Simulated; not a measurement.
# Zr_Al (+1) in a 72-atom cell of AlN (P6_3mc), part 2 of 2

Aim: the structure, spin and electronic states of Zr_Al in AlN (P6_3mc) with charge +1. The model is a cell of 72 host atoms with 1 Al taken out and 1 Zr put in.

Plane-wave PAW DFT, r2SCAN; relaxation and single points of a defect supercell at fixed charge in a uniform background.

So far: The starting structure; Geometry, r2SCAN.

**3. Single point on the relaxed structure**

Level of this step: plane-wave PAW DFT, r2SCAN; single point of a charged defect supercell on the structure relaxed with r2SCAN; PAW set soft_1.

The relaxed structure is kept and the sampling changed to a 2×2×2 shifted mesh. This run also reports how far each state near the gap is spread.

The sampling is now a 2×2×2 shifted mesh.

Contents of qp1.point/input.yaml:

```yaml
crystal:
  checkpoint: "../qp1.relax.run"
  host: checkpoint
total_charge: 1
basis:
  ecutwfc: 500
  xc_grid: 2
hamiltonian:
  xc: r2scan
  pseudopotentials: { kind: paw, paw: { folder: soft_1 } }
kpoints:
  mp_grid: { grid: [2, 2, 2], shift: [0.5, 0.5, 0.5] }
scf:
  occupations: { method: fermi_dirac, width: 0.01 }
  max_iter: 80
output:
  forces: true
  eigenvalues: true
  charged_corrections:
    epsilon: [4.49, 4.49, 4.72]
    static_epsilon: [8.15, 8.15, 9.65]
    defect_position: [0.444444, 0.555556, 0.499602]
  eigenstates: { localisation: true }
  populations: true
  band_densities: [{ bands: [v1, v1] }, { bands: [c1, c1] }]
  write_density: true
  write_potential: true
  volumetric_format: npy
  elf: true
checkpoint:
  read: "../qp1.relax.run"
  write: "../qp1.point.run"
  compress: false
  write_wavefunctions: false
  write_every: 100000
```

Command:

```bash
$ dft run input.yaml --threads 4 --pin off --max-ram 7536MiB --backend cpu --events-out ev --progress --plain --runs-dir out
```

Numbers of over 12 decimals in the logs are rounded to 6 here.

Output:

```text
[...]
crystal.checkpoint: the structure is that of <dir>, a `relax` run, at its step 7: its result, under r2scan at a charge of 1 e; 72 atoms read, 0 with a starting moment; crystal.structure_sha256 for this input is
[...]
Crystal: 72 atoms, lattice volume = 748.907 Å³
Basis set: ecut = 500 eV, 18913 PW (Γ), exchange–correlation on 144×144×150 points (8 copies of the dense FFT grid, shifted against one another)
Bands: 220, of which v1, the nominal top of the filled ones, is band 148 counted from 1 (147 counted from 0)
Symmetry: 1 space group operations
[...]
k-points: 4 of 8 (time reversal used)
[...]
SCF iter   6: F=-37088.789726 eV  HF=-37088.789726 eV  |F-HF|=4.15e-10  |Δ(HF+E_count)|=   4.52e-8  Δρ=2.80e-6  dr2=4.54e-8  dr2_τ=9.27e-9  ethr=3.38e-11  ⟨swp⟩=10.8  Hψ=6357  notcnv=0
SCF 1 converged in 6 iterations: F = -37088.789726 eV  dr2 = 4.54e-8
[...]
SCF converged after 6 iterations
Free energy (F): -37088.789726 eV
[...]
Internal energy: -37088.789726 eV  (E = F + TS)
E sigma→0 (E₀):  -37088.789726 eV
Fermi energy:    9.430622 eV
[...]
--- Forces (eV/Å), atoms counted from 1 ---
  atom   1  Al     0.02454129    -0.01648230    -0.02356234
  atom   2  Al     0.01709411     0.01853386     0.00672504
  [... 8 atoms left out ...]
  atom  11  N      0.06927008    -0.05812844     0.03332300
  [... 1 atom left out ...]
  atom  13  Al     0.03553106    -0.01585076    -0.01742516
  [... 20 atoms left out ...]
  atom  34  Zr    -0.10671740     0.06618605    -0.05987353
  atom  35  N      0.06595572    -0.03547370     0.01528456
  atom  36  N     -0.05014992     0.02906821     0.03581775
  atom  37  Al     0.02339125    -0.01402675    -0.03060654
  [... 2 atoms left out ...]
  atom  40  N     -0.04430598     0.01786646     0.03150551
  atom  41  Al     0.03596694    -0.01042423    -0.03375732
  [... 1 atom left out ...]
  atom  43  N      0.08573565    -0.02921248     0.02642529
  [... 1 atom left out ...]
  atom  45  Al     0.03369155    -0.02093853    -0.02056011
  [... 27 atoms left out ...]
  max |Σ_I F_I| component: 5.28e-3 eV/Å
[...]
F Makov-Payne    = n/a  (the rows are of the electrons' constant alone; dft place-levels tells what screens the charge)
[...]
--- Band table (eV) ---
[...]
[... further k-points left out ...]
--- Löwdin populations: 72 sites ---
  site symbol       q [e]
     0     Al      1.8529
     1     Al      1.8683
  [... 8 atoms left out ...]
    10      N      5.9475
  [... 1 atom left out ...]
    12     Al      1.8726
  [... 20 atoms left out ...]
    33     Zr     10.6959
    34      N      5.9447
    35      N      6.0495
    36     Al      1.8726
  [... 2 atoms left out ...]
    39      N      5.9555
    40     Al      1.8649
  [... 1 atom left out ...]
    42      N      5.9473
  [... 1 atom left out ...]
    44     Al      1.8725
  [... 27 atoms left out ...]
  spilling = 0.008075 (of n_electrons = 296.000000)
--- Band densities, each state counted as filled ---
  window                                       electrons  max residual (eV)  cut levels
  bands: [v1, v1]                               2.000000             2.3e-9           0
  bands: [c1, c1]                               2.000000             8.2e-5           0
```

Elapsed: 71 s, on 4 threads of Arm Neoverse V2, shared host; peak memory 4 GiB; 4.5 min of CPU time.

Under r2SCAN at a 2×2×2 shifted mesh the largest force component on this structure is 0.11 eV/Å, so it isn't at rest in these settings.

States next to the filling edge at the first k-point, on the run's own zero (eigenstates.tsv). The participation number counts the atoms that a state is spread over, of 72; bands count from 0.

| spin | band | energy (eV) | occupation | participation | largest share on | share |
| --- | --- | --- | --- | --- | --- | --- |
| both | 142 | 6.622 | 2.00 | 39.0 | N39 | 0.05 |
| both | 143 | 6.684 | 2.00 | 35.9 | N35 | 0.07 |
| both | 144 | 6.805 | 2.00 | 39.5 | N31 | 0.05 |
| both | 145 | 6.814 | 2.00 | 39.7 | N36 | 0.05 |
| both | 146 | 6.879 | 2.00 | 38.8 | N31 | 0.04 |
| both | 147 | 6.973 | 2.00 | 42.3 | N24 | 0.04 |
| both | 148 | 11.900 | 0.00 | 3.7 | Zr34 | 0.50 |
| both | 149 | 11.956 | 0.00 | 3.7 | Zr34 | 0.50 |
| both | 150 | 12.222 | 0.00 | 7.1 | Zr34 | 0.34 |
| both | 151 | 12.493 | 0.00 | 6.3 | Zr34 | 0.37 |
| both | 152 | 12.868 | 0.00 | 13.7 | Zr34 | 0.24 |

Under r2SCAN at the first k-point of a 2×2×2 shifted mesh, the highest filled state is spread over 42 of 72 atoms, and the lowest empty one, 4.93 eV above it, is spread over 4 of 72 atoms.

Valence electrons by atom (Löwdin), nearest atoms first, with the excess over far atoms of the same element, which can also hold differences between inequivalent host sites (the log counts sites from 0):

| atom | distance from the centre (Å) | electrons | excess |
| --- | --- | --- | --- |
| Zr34 | 0.05 | 10.696 | - |
| N40 | 2.01 | 5.956 | -0.110 |
| N43 | 2.04 | 5.947 | -0.118 |
| N11 | 2.04 | 5.947 | -0.118 |
| N35 | 2.05 | 5.945 | -0.121 |
| N36 | 3.00 | 6.049 | -0.016 |
| Al45 | 3.13 | 1.872 | 0.018 |
| Al13 | 3.14 | 1.873 | 0.019 |

Smooth density of the highest filled band in the ac plane at fractional y = 0.556, through the centre, with atoms of Al and N and Zr within 0.45 Å of it.

Values in units of 1e-2 Å⁻³, 13 rows by 16 columns, each cell a mean:
```
0.1 0.0 0.0 0.1 0.2 0.1 0.0 0.0 0.0 0.1 0.1 0.0 0.0 0.1 0.2 0.2
0.1 0.0 0.0 0.1 0.1 0.1 0.0 0.0 0.0 0.1 0.1 0.0 0.0 0.0 0.1 0.2
0.1 0.4 0.4 0.1 0.0 0.0 0.1 0.2 0.1 0.0 0.0 0.2 0.5 0.3 0.1 0.0
0.3 2.3 2.0 0.3 0.0 0.1 0.5 0.8 0.3 0.0 0.1 0.7 3.0 1.2 0.1 0.0
0.2 2.3 2.1 0.2 0.0 0.1 0.3 0.5 0.1 0.0 0.1 0.7 3.0 1.0 0.1 0.0
0.1 0.4 0.4 0.1 0.0 0.0 0.1 0.1 0.1 0.0 0.0 0.2 0.5 0.2 0.0 0.0
0.1 0.0 0.0 0.1 0.1 0.1 0.1 0.1 0.1 0.0 0.0 0.0 0.0 0.0 0.1 0.2
0.1 0.0 0.0 0.1 0.1 0.1 0.0 0.1 0.0 0.0 0.1 0.0 0.0 0.0 0.1 0.2
0.0 0.1 0.1 0.0 0.0 0.0 0.0 0.1 0.0 0.0 0.0 0.1 0.1 0.1 0.1 0.1
0.3 1.8 1.5 0.2 0.0 0.1 0.6 1.1 0.3 0.0 0.1 0.6 2.1 0.9 0.1 0.0
0.3 2.9 2.1 0.2 0.0 0.1 0.8 1.6 0.3 0.0 0.1 0.7 3.7 1.3 0.1 0.0
0.2 1.5 1.3 0.2 0.0 0.0 0.3 0.6 0.2 0.0 0.0 0.5 1.8 0.8 0.1 0.0
0.1 0.1 0.1 0.1 0.1 0.1 0.0 0.0 0.0 0.1 0.1 0.0 0.1 0.1 0.1 0.2
```
Columns run along a (9.3 Å), rows up along c (10.0 Å). Atoms in or near the plane, at fractional coordinates: Al at (0.11, 0.50), N at (0.11, 0.19), Al at (0.11, 0.00), N at (0.11, 0.69), Zr at (0.44, 0.49), N at (0.44, 0.20), Al at (0.44, 0.00), N at (0.44, 0.70), Al at (0.78, 0.50), N at (0.78, 0.19), Al at (0.78, 0.00), N at (0.78, 0.69).

Smooth density of the lowest empty band in the ac plane at fractional y = 0.556, through the centre, with atoms of Al and N and Zr within 0.45 Å of it.

Ten steps, logarithmic in the rise over the least value, from '0' (0.00 Å⁻³) to '9' (0.24 Å⁻³), each cell a mean:
```
00000000000000000000000000
00000000000000000000000000
00000000000000000000000000
00000011221001221000000000
00000023332013332100000000
00000023444234432100110000
00110012346665421000110000
00100000124443110000110000
00100012333123432100110000
00000124577457754210000000
00000124689899864210000000
00001112468898642210000000
00001101489999730111000000
00011002589889741000000000
00000002466356631000000000
00000012343123321000000000
00000011221001211000000000
00000001100000010000000000
00011000000000000001100000
00011000001111000001100000
00000000000000000000000000
00000000000000000000000000
00000000000000000000000000
00000000000000000000000000
```
Columns run along a (9.3 Å), rows up along c (10.0 Å). Atoms in or near the plane, at fractional coordinates: Al at (0.11, 0.50), N at (0.11, 0.19), Al at (0.11, 0.00), N at (0.11, 0.69), Zr at (0.44, 0.49), N at (0.44, 0.20), Al at (0.44, 0.00), N at (0.44, 0.70), Al at (0.78, 0.50), N at (0.78, 0.19), Al at (0.78, 0.00), N at (0.78, 0.69).

Valence density in the ac plane at fractional y = 0.556, through the centre, with atoms of Al and N and Zr within 0.45 Å of it. It is the smooth field of the valence electrons, not physical close to the nuclei.

Ten even steps from '0' (0.1 e/Å³) to '9' (4.1 e/Å³), each cell a mean:
```
00000011100000011000000011
00000001000000011000000011
00000000000000000000000000
00000000000000000000000000
00000000000000000000000000
01221000002431000012221000
13674100015773100025752000
13785100014773100026862000
02442000002331000013531000
00110000001210000001110000
00000000014663000000000000
00000000028996100000000000
00000000027996100000000011
00000000013652000000000011
00000000000000000000000000
00000000000000000000000000
00000000000000000000000000
01221000002331000012221000
13674100015773100025762000
14785100015773100026872000
02452000002331000013531000
00111000000110000001110000
00000000000000000000000000
00000000000000000000000000
```
Columns run along a (9.3 Å), rows up along c (10.0 Å). Atoms in or near the plane, at fractional coordinates: Al at (0.11, 0.50), N at (0.11, 0.19), Al at (0.11, 0.00), N at (0.11, 0.69), Zr at (0.44, 0.49), N at (0.44, 0.20), Al at (0.44, 0.00), N at (0.44, 0.70), Al at (0.78, 0.50), N at (0.78, 0.19), Al at (0.78, 0.00), N at (0.78, 0.69).

From the caveats of place-levels on the r2SCAN run of this state at a 2×2×2 shifted mesh, each cut to its opening words:

- charge +1: its displacements don't fall off away from the defect: farther atoms stand 0.013 Å off the host's places

**4. Summary of results**

| Quantity | Value |
| --- | --- |
| charge | +1 |
| total moment | none, the run has no spin polarisation |
| energy gained in the first finished relaxation of this state as set up | 3.97 eV, from the randomly displaced start |
| largest displacement from the ideal sites | 0.16 Å |
| neighbours of Zr34 | N 2.02, N 2.03, N 2.03, N 2.06, N 2.95, Al 3.10, Al 3.10, Al 3.10, Al 3.15, Al 3.15, Al 3.16, Al 3.16 Å |
| correction by place-levels, image charge and alignment (r2SCAN) | 0.56 eV |
| move of Zr34 off its site | 0.06 Å |
| highest filled state at the first k-point | spread over 42 of 72 atoms |
| lowest empty state at the first k-point | 4.93 eV above it, spread over 4 of 72 atoms |

In words: At charge +1 the cell relaxes by 3.97 eV from its start (a figure that depends in part on that start) in its first finished relaxation; after the last one (r2SCAN) atoms stand up to 0.16 Å from the ideal sites; at the first k-point the highest filled state is spread over 42 of 72 atoms and the lowest empty one lies 4.93 eV above it. place-levels (r2SCAN) holds charge +1 at 0 μB, and puts (+1/0) at 4.14 eV above the valence top, with a gap of 4.88 eV. The energy fell by 3.972 eV from the randomly displaced start; against the sites as typed, N35 ends farthest off, by 0.16 Å, once the mean shift is taken out. Against a neutral run at the same places, place-levels reads the difference in charge as narrow (1.08 Å where it is widest against the cell, wide from 1.40 Å); the carrier so read can be that of either run. What this leaves open: r2SCAN makes the gap too small and tends to spread out bound carriers; force components of up to 0.11 eV/Å remain in a run at the final settings.

[Logs are printed without paths, hosts, clocks, repeated set-up lines and the standing remarks that a program may print on its own settings, such as how far it seeks lower states.]

[Hosts, paths, dates, database ids (printed as entryN), source tags and the programs' standing remarks are cut or masked in the printed files.]

[A defect's name tells the site on which it was built; relaxed atoms can leave that site.]

[For some hosts the program warned that the k-mesh of the response run may be too coarse for force constants and the static dielectric constant; such warnings are not shown here.]
